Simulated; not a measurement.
# CuI (Marshite, F-43m): cost and accuracy of phonon frequencies, part 2 of 2

Which level is worth its cost for the vibrations of CuI (Marshite, F-43m)?

DFT LDA, scalar-relativistic, plane waves, PAW; PAW set soft_1 (the session's first sound run).

So far, highest optical mode at the zone centre (no LO-TO term) (cm⁻¹): step 5 (a first phonon run, LDA, PAW; PAW set soft_1) 155; step 7 (k-mesh 12×12×12, LDA, PAW; PAW set soft_1) 155; step 9 (PBE, PAW; PAW set soft_1, cell volume +11.5 %, k-mesh 12×12×12) 123.

The database entry behind the starting cell differs from later determinations by our own check (about 0.15 % long (mineral sample)), so it need not match the best structure at ambient conditions.

**10. Relaxation at the next level, level PBE+D3(BJ), PAW; PAW set soft 1, dispersion d3bj**

PBE is the common GGA; it tends to give cells a little large. A dispersion correction is added, which pulls weakly bound parts together and so changes the cell and the soft modes. The cell is relaxed at this level first, starting from the base cell; the level goes from LDA, PAW; PAW set soft_1 to PBE+D3(BJ), PAW; PAW set soft_1. More than one thing changes, so a shift can't be laid on one alone.

This step: DFT PBE+D3(BJ), scalar-relativistic, plane waves, PAW; PAW set soft_1.

input.yaml

```yaml
crystal:
  lattice:
    - [0.0, 2.9306765916, 2.9306765916]
    - [2.9306765916, 0.0, 2.9306765916]
    - [2.9306765916, 2.9306765916, 0.0]
  atoms:
    - { symbol: Cu, position: [0.25, 0.25, 0.25] }
    - { symbol: I, position: [0.0, 0.0, 0.0] }
kpoints:
  mp_grid: { grid: [12, 12, 12] }
hamiltonian:
  xc: pbe
  dispersion: d3bj
  pseudopotentials: { kind: paw, paw: { folder: soft_1 } }
scf:
  occupations: { method: fixed }
output:
  forces: true
  stress: true
  eigenvalues: true
relax:
  adjacent_minimum: "off"
  f_tol: 0.001
  max_steps: 60
  cell: { stress_tol: 0.01 }
```

Launch:

```sh
> dft run input.yaml --threads 8 --pin off --max-ram 16384MiB --backend cpu --events-out ev --progress --plain --runs-dir out
```

Run time: 6.5 s. Hardware: 8 threads of AMD EPYC 7B13 (Zen 3), shared host; peak memory 0.58 GiB; 43 s of CPU time.

Relaxation path:

```
step  energy less that of the first step (eV)  largest force component (eV/Å)  pressure (GPa)  volume (Å³)
   1                                   0.0000                          0.0000            2.95        50.34
   2                                  -0.0234                          0.0000            0.26        52.88
   3                                  -0.0235                          0.0000            0.03        53.15
   4                                  -0.0235                          0.0000            0.00        53.18
  5*                                  -0.0246                          0.0000           -0.01        53.18
   6                                  -0.0246                          0.0000            0.00        53.16
  7*                                  -0.0246                          0.0000            0.00        53.16
```

Relaxation steps marked * repeat the geometry before them on a plane-wave basis chosen anew for their cell, so energy and pressure can jump there.

Forces are held to the 24 operations that the run works with; a distortion that breaks them can't arise in this run.

```
conventional cell, symmetrised  before  after  change
                         a (Å)   5.861  5.969  +1.8 %
                         b (Å)   5.861  5.969  +1.8 %
                         c (Å)   5.861  5.969  +1.8 %
              volume (Å³/atom)   25.17  26.58  +5.6 %
```

Final coordinates:

```xyz
2
Lattice="0.0000 2.9844 2.9844 2.9844 0.0000 2.9844 2.9844 2.9844 0.0000" Properties=species:S:1:pos:R:3 pbc="T T T"
Cu    1.4922    1.4922    1.4922
I     0.0000    0.0000    0.0000
```

Numbers from this step:

```yaml
pressure: -6.78e-5 GPa
gap_on_the_k_mesh: 1.247 eV
volume_per_atom: 26.58 Å³
direct_gap_on_mesh: 1.247 eV
```

The volume is 26.58 Å³/atom, +5.6 % against the base level.

**11. Phonons at this level, level PBE+D3(BJ), PAW; PAW set soft 1, dispersion d3bj**

input.yaml, the sections that differ from step 10:

```yaml
crystal:
  lattice:
    - [0.0, 2.9844332706, 2.9844332706]
    - [2.9844332706, 0.0, 2.9844332706]
    - [2.9844332706, 2.9844332706, 0.0]
  atoms:
    - { symbol: Cu, position: [0.25, 0.25, 0.25] }
    - { symbol: I, position: [0.0, 0.0, 0.0] }
output:
  eigenvalues: true
phonons:
  method: dfpt
  dielectric: true
  rigid_motions: translations
  raman: true
# kpoints, hamiltonian, scf: as in step 10
# relax: removed
```

Wall time 2.3 min (8 threads); peak memory 2.3 GiB; 17 min of CPU time.

The highest optical mode at the zone centre (no LO-TO term) is 143.2 cm⁻¹, -12.1 cm⁻¹ against the base run, at a volume +5.6 % from the base.

**12. The series together**

Times are for 8 threads of AMD EPYC 7B13 (Zen 3), shared host. Results by setting:

```
no.                            level  highest optical mode at the zone centre (no LO-TO term) (cm⁻¹)  volume per atom (Å³)     time  memory (GiB)
  1         LDA, PAW; PAW set soft_1                                                           155.3                 25.17  2.2 min           2.1
  2         PBE, PAW; PAW set soft_1                                                           122.7                 28.06     36 s           1.6
  3  PBE+D3(BJ), PAW; PAW set soft_1                                                           143.2                 26.58  2.3 min           2.3
```

**13. Results**

| Property | Result |
| --- | --- |
| highest optical mode at the zone centre (no LO-TO term), LDA, PAW; PAW set soft_1 | 155 cm⁻¹ |
| highest optical mode at the zone centre (no LO-TO term), PBE, PAW; PAW set soft_1 | 123 cm⁻¹ |
| highest optical mode at the zone centre (no LO-TO term), PBE+D3(BJ), PAW; PAW set soft_1 | 143 cm⁻¹ |

Across the rungs the highest optical mode at the zone centre (no LO-TO term) spans 123 cm⁻¹ (PBE, PAW; PAW set soft_1) to 155 cm⁻¹ (LDA, PAW; PAW set soft_1), a spread of 21.0 % of the base value, while the cell spans 25.17 (LDA, PAW; PAW set soft_1) to 28.06 Å³/atom (PBE, PAW; PAW set soft_1). Rung by rung, a larger cell goes with a softer mode, which suggests that volume drives much of the spread. The phonon runs cost from 4.2 min (PBE, PAW; PAW set soft_1) to 17 min (PBE+D3(BJ), PAW; PAW set soft_1) of CPU time. The rungs differ in method, mesh or in what they compute (field response, Raman tensors), so these times are not like for like. Magnetic starts were tried first and their moments did not last, so the runs shown are non-magnetic; if the real compound is magnetic, its cell and modes can differ much. Spin-orbit coupling is left out, which can matter for the heavy elements here. The PAW files were made for PBE and serve the other functionals too. In the phonons the program treats the change of the C6 weights of the dispersion term with coordination only in part. These are harmonic frequencies at zero temperature: anharmonic shifts, linewidths and thermal expansion are left out.

Computed beside measured:

```
                      quantity  measured  LDA, PAW; PAW set soft_1  PBE, PAW; PAW set soft_1  PBE+D3(BJ), PAW; PAW set soft_1
Raman mode, TO at Gamma (cm⁻¹)     133.3             155 (+16.5 %)              123 (-7.9 %)                     143 (+7.4 %)
```

Measured values from arxiv:2305.18931 (2023).

Verdict: For the Raman mode, of the levels listed nearest comes PBE+D3(BJ), PAW; PAW set soft_1 (+7.4 %, a clear miss) and farthest LDA, PAW; PAW set soft_1 (+16.5 %, a clear miss). The grades are ours: good and fair within 3 and 7 % for the Raman mode. Zero-point motion and thermal expansion (measured at up to 10 K) are not in the computed Raman mode.

[Logs are printed without paths, hosts, clocks, repeated set-up lines and the standing remarks that a program may print on its own settings, such as how far it seeks lower states.]

[Hosts, paths, dates, database ids (printed as entryN), source tags and the programs' standing remarks are cut or masked in the printed files.]
